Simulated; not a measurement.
# Charge state 0 of Cl_O in SiO2 (P3_221)

Wanted: the geometry of Cl_O at charge 0 in SiO2 (P3_221), and the states that it brings. We take a cell of 72 host atoms with 1 O taken out and 1 Cl put in.

Calculated with an electronic-structure code; plane-wave PAW DFT, PBEsol; relaxation and single points of a defect supercell.

## (1) The starting structure

The cell holds 72 atoms: 24 Si, 47 O and 1 Cl. Its edges and angles: a = 9.896 Å, b = 9.896 Å, c = 10.882 Å, α = 90.0°, β = 90.0°, γ = 120.0°. It derives from SiO2 (space group P3_221). Nearest the centre at fractional (0.294, 0.427, 0.441): Cl5 at 0.00 Å, Si11 at 1.62 Å, Si21 at 1.62 Å, O17 at 2.63 Å, O25 at 2.64 Å, O7 at 2.64 Å, O27 at 2.65 Å, O15 at 2.67 Å.

Structure file:

```xyz
72
Lattice="9.8960 0.0000 0.0000 -4.9480 8.5702 0.0000 0.0000 0.0000 10.8825" Properties=species:S:1:pos:R:3 pbc="T T T"
Si   -1.1637    2.0156    1.8137
Si    1.3103    2.2695    0.0000
Si    2.3274    0.0000    3.6275
O    -1.0931    3.1412    2.9807
Cl    0.7930    3.6611    4.7945
O     0.3002    1.7678    1.1670
O     1.3809    1.1438    4.2742
O     2.7742    2.5173    0.6467
O     3.2670    0.6239    2.4605
Si   -1.1637    2.0156    7.2550
Si    1.3103    2.2695    5.4412
Si    2.3274    0.0000    9.0687
O    -1.0931    3.1412    8.4220
O     0.7930    3.6611   10.2357
O     0.3002    1.7678    6.6082
O     1.3809    1.1438    9.7155
O     2.7742    2.5173    6.0880
O     3.2670    0.6239    7.9017
Si   -3.6377    6.3007    1.8137
Si   -1.1637    6.5546    0.0000
Si   -0.1466    4.2851    3.6275
O    -3.5671    7.4263    2.9807
O    -1.6810    7.9462    4.7945
O    -2.1738    6.0529    1.1670
O    -1.0931    5.4289    4.2742
O     0.3002    6.8024    0.6467
O     0.7930    4.9090    2.4605
Si   -3.6377    6.3007    7.2550
Si   -1.1637    6.5546    5.4412
Si   -0.1466    4.2851    9.0687
O    -3.5671    7.4263    8.4220
O    -1.6810    7.9462   10.2357
O    -2.1738    6.0529    6.6082
O    -1.0931    5.4289    9.7155
O     0.3002    6.8024    6.0880
O     0.7930    4.9090    7.9017
Si    3.7843    2.0156    1.8137
Si    6.2583    2.2695    0.0000
Si    7.2754    0.0000    3.6275
O     3.8549    3.1412    2.9807
O     5.7410    3.6611    4.7945
O     5.2481    1.7678    1.1670
O     6.3288    1.1438    4.2742
O     7.7221    2.5173    0.6467
O     8.2149    0.6239    2.4605
Si    3.7843    2.0156    7.2550
Si    6.2583    2.2695    5.4412
Si    7.2754    0.0000    9.0687
O     3.8549    3.1412    8.4220
O     5.7410    3.6611   10.2357
O     5.2481    1.7678    6.6082
O     6.3288    1.1438    9.7155
O     7.7221    2.5173    6.0880
O     8.2149    0.6239    7.9017
Si    1.3103    6.3007    1.8137
Si    3.7843    6.5546    0.0000
Si    4.8014    4.2851    3.6275
O     1.3809    7.4263    2.9807
O     3.2670    7.9462    4.7945
O     2.7742    6.0529    1.1670
O     3.8549    5.4289    4.2742
O     5.2481    6.8024    0.6467
O     5.7410    4.9090    2.4605
Si    1.3103    6.3007    7.2550
Si    3.7843    6.5546    5.4412
Si    4.8014    4.2851    9.0687
O     1.3809    7.4263    8.4220
O     3.2670    7.9462   10.2357
O     2.7742    6.0529    6.6082
O     3.8549    5.4289    9.7155
O     5.2481    6.8024    6.0880
O     5.7410    4.9090    7.9017
```

Screening for the image-charge correction: ε∞ = (2.49, 2.49, 2.52), ε0 = (4.62, 4.62, 4.85), computed on the host (DFPT, PBEsol).

The cell's shortest repeat is 9.9 Å.

Spin is on, and the cell's moment is fixed at 1 μB.

## (2) Relaxing the atoms, PBEsol

Each atom starts 0.05 Å or so off its site in a random direction. Forces are taken at one point at (¼, ¼, ¼). The electron count is odd, so at least one spin is unpaired; this run locks the moment at 1 μB.

Contents of q0_M1.relax/input.yaml:

```yaml
crystal:
  lattice:
    - [4.94798667, 0.0, 0.0]
    - [-2.47399333, 4.28508215, 0.0]
    - [0.0, 0.0, 5.44123921]
  atoms:
    - { symbol: Si, position: [0.0, 0.47037431, 0.33333333] }
    - { symbol: Si, position: [0.52962569, 0.52962569, 0.0] }
    - { symbol: Si, position: [0.47037431, 0.0, 0.66666667] }
    - { symbol: O, position: [0.1456078, 0.73306497, 0.54780649] }
    - { symbol: O, position: [0.58745717, 0.8543922, 0.88113982] }
    - { symbol: O, position: [0.26693503, 0.41254283, 0.21447315] }
    - { symbol: O, position: [0.41254283, 0.26693503, 0.78552685] }
    - { symbol: O, position: [0.8543922, 0.58745717, 0.11886018] }
    - { symbol: O, position: [0.73306497, 0.1456078, 0.45219351] }
  supercell: [2, 2, 2]
  defects: [{ substitution: { at: 4, symbol: Cl } }]
basis:
  ecutwfc: 420
  xc_grid: 2
hamiltonian:
  xc: pbesol
kpoints:
  mp_grid: { grid: [1, 1, 1], shift: [0.25, 0.25, 0.25] }
magnetization:
  spin_polarized: true
  initial_magnetization: 1
  spin_locking: { lock_magnetization: hard }
scf:
  occupations: { method: fixed }
  max_iter: 60
output:
  forces: true
  charged_corrections: { epsilon: [2.49, 2.49, 2.52], static_epsilon: [4.62, 4.62, 4.85] }
relax:
  f_tol: 0.02
  max_steps: 80
  random_displacement: { amplitude: 0.05, seed: 6290 }
checkpoint:
  write: "../q0_M1.relax.run"
  compress: false
  write_wavefunctions: true
  write_every: 100000
```

On the command line:

```sh
> dft run input.yaml --threads 8 --pin off --max-ram 22609MiB --backend cpu --events-out ev --progress --plain --runs-dir out
```

Numbers of over 12 decimals in the logs are rounded to 6 here.

The program printed:

```text
[... repeated set-up lines and file paths are left out, and long positions are rounded to six places ...]
Engine: dft, aarch64-unknown-linux-gnu
Pseudopotentials: kind: paw
Pseudopotential: Si, paw, valence charge 4, recommended cutoff 420 eV (normal), Si.paw
Pseudopotential: O, paw, valence charge 6, recommended cutoff 420 eV (normal), O.paw
Pseudopotential: Cl, paw, valence charge 7, recommended cutoff 420 eV (normal), Cl.paw
Functional definition: PBEsol
  exchange = pbesol_x
  correlation = pbesol_c
Crystal: 72 atoms, lattice volume = 922.944 Å³
Basis set: ecut = 420 eV, 18049 PW (Γ), exchange–correlation on 144×144×150 points (8 copies of the dense FFT grid, shifted against one another)
Bands: 265, of which v1, the nominal top of the filled ones, is band 193 counted from 1 (192 counted from 0)
Symmetry: 1 space group operations
k-points: 1
Non-local potential: Si, projectors of the file, l = 0: 2, l = 1: 2, l = 2: 2
Non-local potential: O, projectors of the file, l = 0: 2, l = 1: 2, l = 2: 1
Non-local potential: Cl, projectors of the file, l = 0: 2, l = 1: 2, l = 2: 2
PAW form: soft (Blöchl's): semilocal exchange-correlation on the pseudo side does not see the compensation charge
PAW frozen core: Si, regenerated for the run's functional, and the local potential with it (the file was generated under x = pbe(κ = 0.804, μ = 0.219515), c = pbe(β = 0.066725))
PAW frozen core: O, regenerated for the run's functional, and the local potential with it (the file was generated under x = pbe(κ = 0.804, μ = 0.219515), c = pbe(β = 0.066725))
PAW frozen core: Cl, regenerated for the run's functional, and the local potential with it (the file was generated under x = pbe(κ = 0.804, μ = 0.219515), c = pbe(β = 0.066725))
PAW one-centre angular grid: Si, 110 points (default); XC on 64 Gauss nodes
PAW one-centre angular grid: O, 110 points (default); XC on 64 Gauss nodes
PAW one-centre angular grid: Cl, 110 points (default); XC on 64 Gauss nodes
Initial density: superposition of atomic densities (chi_scale 0.1, normalization cell, long waves kept (reshape's long-wave potential 0.22 eV rms))
Starting moments: Σ|m| = 1 μB on 72 of 72 sites
Initial wavefunctions: pseudopotential atomic-orbital guess
Functional: x = pbesol(κ = 0.804, μ = 0.123457), c = pbesol(β = 0.046)
SCF iter   1: F=—  HF=-42438.623586 eV  |F-HF|=—  |Δ(HF+E_count)|=         —  Δρ=6.01e-2 (↑5.94e-2 ↓6.01e-2)  dr2=1.21e2  dr2_m=1.51e-1  M=1.000 μB ∫|m|=1.040 μB  β_m=0.30  ethr=3.10e-3  ⟨swp⟩=6.0  Hψ=2032  notcnv=0  defer=140
preconditioner: auto → Resta (q_TF=auto, 2.358 Å⁻¹)  ε∞=3.2  [insulator: Δε(μ)=0.077 eV  Ē_g=14.066 eV  n_scr=212 (ndim 8)  ℏωp=20.8 eV  f_vac=0.005  ε∞_Penn≈3.2]
spin=Collinear: Resta preconditioning applied to the charge; magnetization (m = ρ↑ − ρ↓) channel mixes plain (no charge-response kernel on spin).
SCF iter   2: F=—  HF=-42409.718546 eV  |F-HF|=—  |Δ(HF+E_count)|=    2.89e1  Δρ=2.91e-2 (↑2.90e-2 ↓2.91e-2)  dr2=2.85e1  dr2_m=7.69e-2  M=1.000 μB ∫|m|=1.035 μB  β_m=0.42  ethr=3.10e-3  ⟨swp⟩=3.0  Hψ=946  notcnv=0  defer=140
SCF iter   3: F=—  HF=-42402.869597 eV  |F-HF|=—  |Δ(HF+E_count)|=    6.85e0  Δρ=1.26e-2 (↑1.26e-2 ↓1.24e-2)  dr2=2.92e0  dr2_m=1.35e-2  M=1.000 μB ∫|m|=1.105 μB  β_m=0.68  ethr=3.10e-3  ⟨swp⟩=3.0  Hψ=820  notcnv=0  defer=139
SCF iter   4: F=—  HF=-42402.718296 eV  |F-HF|=—  |Δ(HF+E_count)|=   1.51e-1  Δρ=1.31e-3 (↑1.31e-3 ↓1.23e-3)  dr2=5.69e-2  dr2_m=6.11e-4  M=1.000 μB ∫|m|=1.084 μB  β_m=0.81  ethr=7.57e-4  ⟨swp⟩=3.0  Hψ=744  notcnv=0  defer=141
SCF iter   5: F=—  HF=-42402.772526 eV  |F-HF|=—  |Δ(HF+E_count)|=   5.42e-2  Δρ=6.83e-4 (↑6.81e-4 ↓6.83e-4)  dr2=1.35e-2  dr2_m=6.03e-5  M=1.000 μB ∫|m|=1.061 μB  β_m=0.81  ethr=1.48e-5  ⟨swp⟩=3.0  Hψ=902  notcnv=0  defer=141
SCF iter   6: F=—  HF=-42402.779763 eV  |F-HF|=—  |Δ(HF+E_count)|=   7.24e-3  Δρ=3.55e-4 (↑3.55e-4 ↓3.51e-4)  dr2=3.36e-3  dr2_m=1.63e-5  M=1.000 μB ∫|m|=1.057 μB  β_m=0.75  ethr=3.52e-6  ⟨swp⟩=2.5  Hψ=792  notcnv=0  defer=141
SCF iter   7: F=—  HF=-42402.779777 eV  |F-HF|=—  |Δ(HF+E_count)|=   1.37e-5  Δρ=1.10e-4 (↑1.10e-4 ↓1.01e-4)  dr2=3.48e-4  dr2_m=3.75e-6  M=1.000 μB ∫|m|=1.056 μB  β_m=0.85  ethr=8.74e-7  ⟨swp⟩=2.0  Hψ=739  notcnv=0  defer=141
SCF iter   8: F=—  HF=-42402.780187 eV  |F-HF|=—  |Δ(HF+E_count)|=   4.11e-4  Δρ=4.31e-5 (↑4.29e-5 ↓4.31e-5)  dr2=5.38e-5  dr2_m=1.17e-7  M=1.000 μB ∫|m|=1.056 μB  β_m=0.73  ethr=9.04e-8  ⟨swp⟩=2.0  Hψ=789  notcnv=0  defer=141
SCF iter   9: F=-42402.780219 eV  HF=-42402.780213 eV  |F-HF|=5.02e-6  |Δ(HF+E_count)|=   2.64e-5  Δρ=7.74e-6 (↑7.67e-6 ↓7.74e-6)  dr2=2.06e-6  dr2_m=2.96e-8  M=1.000 μB ∫|m|=1.056 μB  ethr=2.60e-9  ⟨swp⟩=4.5  Hψ=1589  notcnv=0
SCF 1 converged in 9 iterations: F = -42402.780219 eV  dr2 = 2.06e-6
  greatest PAW one-centre occupation: 0.943 electrons in one spin orbital (limit 2), on the Cl atom at site 4 (counted from 0), in its partial waves of l = 0
relax step   1: F+E_penalty+E_count = -42402.78021851 eV  Δ(F+E_penalty+E_count) = +0.000e0 eV  max|allowed force component| = 1.609e1 eV/Å  Δτ_max = 0.0000 Å  (9 SCF iters, dr2 threshold 1.00e-5 eV, accepted)
[... the SCF cycles and remarks between the steps are left out from here to the last step ...]
relax step   2: F+E_penalty+E_count = -42410.45463702 eV  Δ(F+E_penalty+E_count) = -7.674e0 eV  max|allowed force component| = 7.071e0 eV/Å  Δτ_max = 0.1968 Å  (11 SCF iters, dr2 threshold 1.00e-4 eV, accepted)
relax step   3: F+E_penalty+E_count = -42413.63616460 eV  Δ(F+E_penalty+E_count) = -3.182e0 eV  max|allowed force component| = 1.365e0 eV/Å  Δτ_max = 0.1948 Å  (7 SCF iters, dr2 threshold 1.00e-4 eV, accepted)
relax step   4: F+E_penalty+E_count = -42414.27477081 eV  Δ(F+E_penalty+E_count) = -6.386e-1 eV  max|allowed force component| = 7.380e-1 eV/Å  Δτ_max = 0.2000 Å  (7 SCF iters, dr2 threshold 1.00e-4 eV, accepted)
relax step   5: F+E_penalty+E_count = -42414.50007156 eV  Δ(F+E_penalty+E_count) = -2.253e-1 eV  max|allowed force component| = 4.939e-1 eV/Å  Δτ_max = 0.2000 Å  (7 SCF iters, dr2 threshold 3.40e-5 eV, accepted)
relax step   6: F+E_penalty+E_count = -42414.57210408 eV  Δ(F+E_penalty+E_count) = -7.203e-2 eV  max|allowed force component| = 4.119e-1 eV/Å  Δτ_max = 0.0783 Å  (5 SCF iters, dr2 threshold 7.13e-5 eV, accepted)
relax step   7: F+E_penalty+E_count = -42414.71391592 eV  Δ(F+E_penalty+E_count) = -1.418e-1 eV  max|allowed force component| = 3.341e-1 eV/Å  Δτ_max = 0.1952 Å  (6 SCF iters, dr2 threshold 7.60e-5 eV, accepted)
relax step   8: F+E_penalty+E_count = -42414.83603890 eV  Δ(F+E_penalty+E_count) = -1.221e-1 eV  max|allowed force component| = 3.547e-1 eV/Å  Δτ_max = 0.1957 Å  (6 SCF iters, dr2 threshold 7.34e-5 eV, accepted)
relax step   9: F+E_penalty+E_count = -42414.95364729 eV  Δ(F+E_penalty+E_count) = -1.176e-1 eV  max|allowed force component| = 4.094e-1 eV/Å  Δτ_max = 0.1901 Å  (6 SCF iters, dr2 threshold 8.27e-5 eV, accepted)
relax step  10: F+E_penalty+E_count = -42415.08608856 eV  Δ(F+E_penalty+E_count) = -1.324e-1 eV  max|allowed force component| = 7.089e-1 eV/Å  Δτ_max = 0.2000 Å  (6 SCF iters, dr2 threshold 1.00e-4 eV, accepted)
relax step  11: F+E_penalty+E_count = -42415.07673372 eV  Δ(F+E_penalty+E_count) = +9.355e-3 eV  max|allowed force component| = 1.028e0 eV/Å  Δτ_max = 0.1479 Å  (6 SCF iters, dr2 threshold 1.00e-4 eV, rejected (line search))
relax step  12: F+E_penalty+E_count = -42415.14458564 eV  Δ(F+E_penalty+E_count) = -5.850e-2 eV  max|allowed force component| = 3.408e-1 eV/Å  Δτ_max = 0.0739 Å  (9 SCF iters, accepted)
relax step  13: F+E_penalty+E_count = -42415.16634623 eV  Δ(F+E_penalty+E_count) = -2.176e-2 eV  max|allowed force component| = 2.219e-1 eV/Å  Δτ_max = 0.0982 Å  (6 SCF iters, dr2 threshold 2.68e-5 eV, accepted)
relax step  14: F+E_penalty+E_count = -42415.16350959 eV  Δ(F+E_penalty+E_count) = +2.837e-3 eV  max|allowed force component| = 2.861e-1 eV/Å  Δτ_max = 0.1500 Å  (7 SCF iters, dr2 threshold 1.14e-5 eV, rejected (line search))
relax step  15: F+E_penalty+E_count = -42415.18373805 eV  Δ(F+E_penalty+E_count) = -1.739e-2 eV  max|allowed force component| = 5.534e-2 eV/Å  Δτ_max = 0.0723 Å  (9 SCF iters, accepted)
relax step  16: F+E_penalty+E_count = -42415.18498501 eV  Δ(F+E_penalty+E_count) = -1.247e-3 eV  max|allowed force component| = 3.955e-2 eV/Å  Δτ_max = 0.0187 Å  (7 SCF iters, accepted)
relax step  17: F+E_penalty+E_count = -42415.18464643 eV  Δ(F+E_penalty+E_count) = +3.386e-4 eV  max|allowed force component| = 6.512e-2 eV/Å  Δτ_max = 0.0314 Å  (8 SCF iters, rejected (line search))
SCF iter   1: F=—  HF=-42415.187765 eV  |F-HF|=—  |Δ(HF+E_count)|=         —  Δρ=3.15e-4 (↑3.03e-4 ↓3.15e-4)  dr2=2.18e-3  dr2_m=6.47e-5  M=1.000 μB ∫|m|=1.039 μB  β_m=0.30  ethr=5.58e-6  ⟨swp⟩=6.0  Hψ=1056  notcnv=0  defer=141
SCF iter   2: F=—  HF=-42415.187483 eV  |F-HF|=—  |Δ(HF+E_count)|=   2.82e-4  Δρ=2.25e-4 (↑2.18e-4 ↓2.25e-4)  dr2=1.10e-3  dr2_m=3.40e-5  M=1.000 μB ∫|m|=1.039 μB  β_m=0.65  ethr=5.66e-7  ⟨swp⟩=1.5  Hψ=547  notcnv=0  defer=141
SCF iter   3: F=—  HF=-42415.187216 eV  |F-HF|=—  |Δ(HF+E_count)|=   2.68e-4  Δρ=4.08e-5 (↑4.02e-5 ↓4.08e-5)  dr2=3.79e-5  dr2_m=2.96e-7  M=1.000 μB ∫|m|=1.039 μB  β_m=0.61  ethr=2.86e-7  ⟨swp⟩=2.0  Hψ=688  notcnv=0  defer=140
SCF iter   4: F=—  HF=-42415.186076 eV  |F-HF|=—  |Δ(HF+E_count)|=   1.14e-3  Δρ=1.52e-5 (↑1.52e-5 ↓1.50e-5)  dr2=5.23e-6  dr2_m=9.29e-8  M=1.000 μB ∫|m|=1.039 μB  β_m=0.75  ethr=9.86e-9  ⟨swp⟩=2.0  Hψ=758  notcnv=0  defer=136
SCF iter   5: F=—  HF=-42415.186076 eV  |F-HF|=—  |Δ(HF+E_count)|=   9.16e-7  Δρ=4.91e-6 (↑4.91e-6 ↓4.78e-6)  dr2=7.97e-7  dr2_m=7.02e-9  M=1.000 μB ∫|m|=1.039 μB  β_m=0.71  ethr=1.36e-9  ⟨swp⟩=2.0  Hψ=689  notcnv=0  defer=136
iter 6 did not close the SCF: its close was put off for a magnetic moment that had not settled (scf_convergence_deferred on its scf_iter line)
SCF iter   6: F=-42415.186077 eV  HF=-42415.186076 eV  |F-HF|=2.84e-8  |Δ(HF+E_count)|=   4.77e-8  Δρ=1.65e-6 (↑1.65e-6 ↓1.65e-6)  dr2=8.05e-8  dr2_m=8.92e-10  M=1.000 μB ∫|m|=1.039 μB  β_m=0.86  ethr=2.60e-11  ⟨swp⟩=2.5  Hψ=1611  notcnv=0
SCF iter   7: F=-42415.186077 eV  HF=-42415.186077 eV  |F-HF|=1.85e-8  |Δ(HF+E_count)|=   5.03e-8  Δρ=1.08e-6 (↑1.08e-6 ↓1.06e-6)  dr2=3.14e-8  dr2_m=5.61e-11  M=1.000 μB ∫|m|=1.039 μB  ethr=2.09e-11  ⟨swp⟩=2.0  Hψ=1498  notcnv=0
SCF 18 converged in 7 iterations: F = -42415.186077 eV  dr2 = 3.14e-8
relax step  18: F+E_penalty+E_count = -42415.18607652 eV  Δ(F+E_penalty+E_count) = -1.092e-3 eV  max|allowed force component| = 1.919e-2 eV/Å  Δτ_max = 0.0151 Å  (7 SCF iters, accepted)
NSCF: frozen V_eff on 1 k-points
the band table was solved once a step of the walk had ended and its energy, with any forces and stress, was formed, with the checks that follow a solve (2818 applications of the Hamiltonian). They found nothing against the state; [...]
SCF converged after 7 iterations
Stability checked in part: among states of this total moment the steps that led to this state did not find it unstable. No probe was made; neither looks for a lower state of another moment (fixed_total_moment; see scf.lower_state_search)
Magnetization: 1.0000 μB (193.0000 up, 192.0000 down)
Absolute magnetization: 1.0406 μB (∫|ρ↑−ρ↓|, with the PAW one-centre terms)
Spin contamination: 0.0018 ħ² per cell (⟨S²⟩ above its minimum at these occupations)
Per-site moments (μB) at R_I (Å): [(5.0447832381453945e-5, 0.666289), (2.528653323800114e-5, 0.668298), (0.00329718, 0.666462), [... 69 left out ...]
Free energy (F): -42415.186077 eV
Harris-Foulkes:  -42415.186077 eV  (|F-HF|=1.85e-8)
Internal energy: -42415.186077 eV  (E = F + TS)
E sigma→0 (E₀):  -42415.186077 eV
Fermi energy:    6.073521 (↑ 6.073521, ↓ 2.486835) eV
--- Per-component energies (eV) ---
  E_band       = -1649.309978
  E_kinetic    = 9604.430847
  E_local      = -23341.961198  (includes V_loc(G=0)·N_el)
  E_nonlocal   = 2885.074395
  E_hartree    = 8337.271093
  E_xc         = -4870.279183
  E_vxc        = -5676.063119  (∫ρ·V_xc dr)
  E_paw        = -19828.597322  (= ΣΔE_a)
  E_vpaw       = -1795.450111  (= ΣTr[D̂ρ^β])
  E_aug_tail   = 0.121673  (compensation charges beyond the density's cutoff)
  E_ewald      = -15203.740802
  E_core_change = 2.494420  (= ΣΔE_core)
  E_smearing   = -0.000000  (= −TS)
  E_closure    = -0.000000  (closes the sum)
  Σ components = -42415.186077   (vs F -42415.186077, Δ=0.00e0)
--- Forces (eV/Å), atoms counted from 1 ---
  atom   1  Si    -0.00269301     0.00429307     0.00125016
  atom   2  Si     0.00285169    -0.00239224    -0.00642643
  [... 1 atom left out ...]
  atom   4  O     -0.00176818    -0.00586809    -0.00127926
  atom   5  Cl     0.01918712     0.00184020     0.00691294
  [... 1 atom left out ...]
  atom   7  O     -0.00480921     0.00155169    -0.00248148
  [... 3 atoms left out ...]
  atom  11  Si     0.00424931    -0.01668147     0.01240590
  [... 3 atoms left out ...]
  atom  15  O      0.00790610    -0.00002998    -0.00676542
  [... 1 atom left out ...]
  atom  17  O     -0.00435652     0.01215667    -0.00977215
  [... 3 atoms left out ...]
  atom  21  Si    -0.00566200     0.00043543    -0.01490473
  [... 3 atoms left out ...]
  atom  25  O     -0.00011545     0.00061495     0.00695063
  [... 1 atom left out ...]
  atom  27  O     -0.01398715    -0.00604358     0.00587503
  [... 8 atoms left out ...]
  atom  36  O      0.00225782    -0.00354117    -0.00299874
  [... 36 atoms left out ...]
  max |Σ_I F_I| component: 1.78e-5 eV/Å
--- Band table (eV) ---
  k-point 0 ↑: bands = ["-16.7002", "-16.5721", "-16.5156", "-16.4679", [... 257 left out ...] "14.0699", "14.1254", "14.1467", "14.1940"]
  k-point 0 ↓: bands = ["-16.6984", "-16.5700", "-16.5138", "-16.4659", [... 257 left out ...] "14.0828", "14.1396", "14.1589", "14.2176"]
--- Relaxed structure (18 steps of the walk, 15 accepted, 0 SCFs on fresh bases) ---
  F+E_penalty+E_count = -42415.18607652 eV   max|allowed force component| = 1.919e-2 eV/Å
  atoms:
    - { symbol: Si, position: [-0.000317, 0.233522, 0.167668] }
    - { symbol: Si, position: [0.269853, 0.272523, 0.001286] }
    [... 1 atom left out ...]
    - { symbol: O, position: [0.075762, 0.362244, 0.278680] }
    - { symbol: Cl, position: [0.408307, 0.505624, 0.395681] }
    [... 1 atom left out ...]
    - { symbol: O, position: [0.188728, 0.120378, 0.401807] }
    [... 3 atoms left out ...]
    - { symbol: Si, position: [0.241412, 0.246803, 0.515266] }
    [... 3 atoms left out ...]
    - { symbol: O, position: [0.120561, 0.169721, 0.632925] }
    [... 1 atom left out ...]
    - { symbol: O, position: [0.415193, 0.280839, 0.560263] }
    [... 3 atoms left out ...]
    - { symbol: Si, position: [0.232683, 0.522744, 0.311128] }
    [... 3 atoms left out ...]
    - { symbol: O, position: [0.192421, 0.630620, 0.396447] }
    [... 1 atom left out ...]
    - { symbol: O, position: [0.325915, 0.600278, 0.185545] }
    [... 8 atoms left out ...]
    - { symbol: O, position: [0.361658, 0.564793, 0.720534] }
    [... 36 atoms left out ...]
```

The job ended after 3.7 min (8 threads of Arm Neoverse V2, shared host; peak memory 2.8 GiB).

Step by step:

```csv
step,energy less that of the first step (eV),largest force component (eV/Å)
1,0.0000,16.0913
2,-7.6744,7.0712
3,-10.8559,1.3650
4,-11.4946,0.7380
5,-11.7199,0.4939
6,-11.7919,0.4119
7,-11.9337,0.3341
8,-12.0558,0.3547
9,-12.1734,0.4094
10,-12.3059,0.7089
11,-12.2965,1.0281
12,-12.3644,0.3408
13,-12.3861,0.2219
14,-12.3833,0.2861
15,-12.4035,0.0553
16,-12.4048,0.0396
17,-12.4044,0.0651
18,-12.4059,0.0192
```

Relaxation steps 11, 14, 17 were tried and not accepted.

The atoms that moved most (Å, from the sites as typed, ahead of the random displacement, the mean shift of all atoms taken out):

```csv
atom,dx,dy,dz,length
Cl5,0.743,0.675,-0.489,1.116
O27,-0.541,0.238,-0.442,0.738
O15,0.050,-0.311,0.279,0.420
O26,0.040,0.276,-0.209,0.348
Si21,-0.140,0.198,-0.242,0.343
Si11,-0.145,-0.152,0.166,0.268
O61,0.241,0.009,0.044,0.245
Si55,-0.112,0.117,-0.170,0.235
```

The largest force component ends at 0.0192 eV/Å, within the tolerance of 0.02 eV/Å. The energy fell by 12.41 eV, counted from the randomly displaced start.

Neighbours of Cl5 at the end:

```csv
atom,distance (Å)
Si21,2.047
Si11,2.598
O27,2.745
O61,2.787
O17,2.883
O25,2.956
O40,3.000
O69,3.114
O4,3.130
```

Among the bonds that opened: Si11–Cl5 1.62 to 2.60 Å.

(Part 1 of 2 ends here.)

[Logs are printed without paths, hosts, clocks, repeated set-up lines and the standing remarks that a program may print on its own settings, such as how far it seeks lower states.]

[Hosts, paths, dates, database ids (printed as entryN), source tags and the programs' standing remarks are cut or masked in the printed files.]

[A defect's name tells the site on which it was built; relaxed atoms can leave that site.]

[For some hosts the program warned that the k-mesh of the response run may be too coarse for force constants and the static dielectric constant; such warnings are not shown here.]
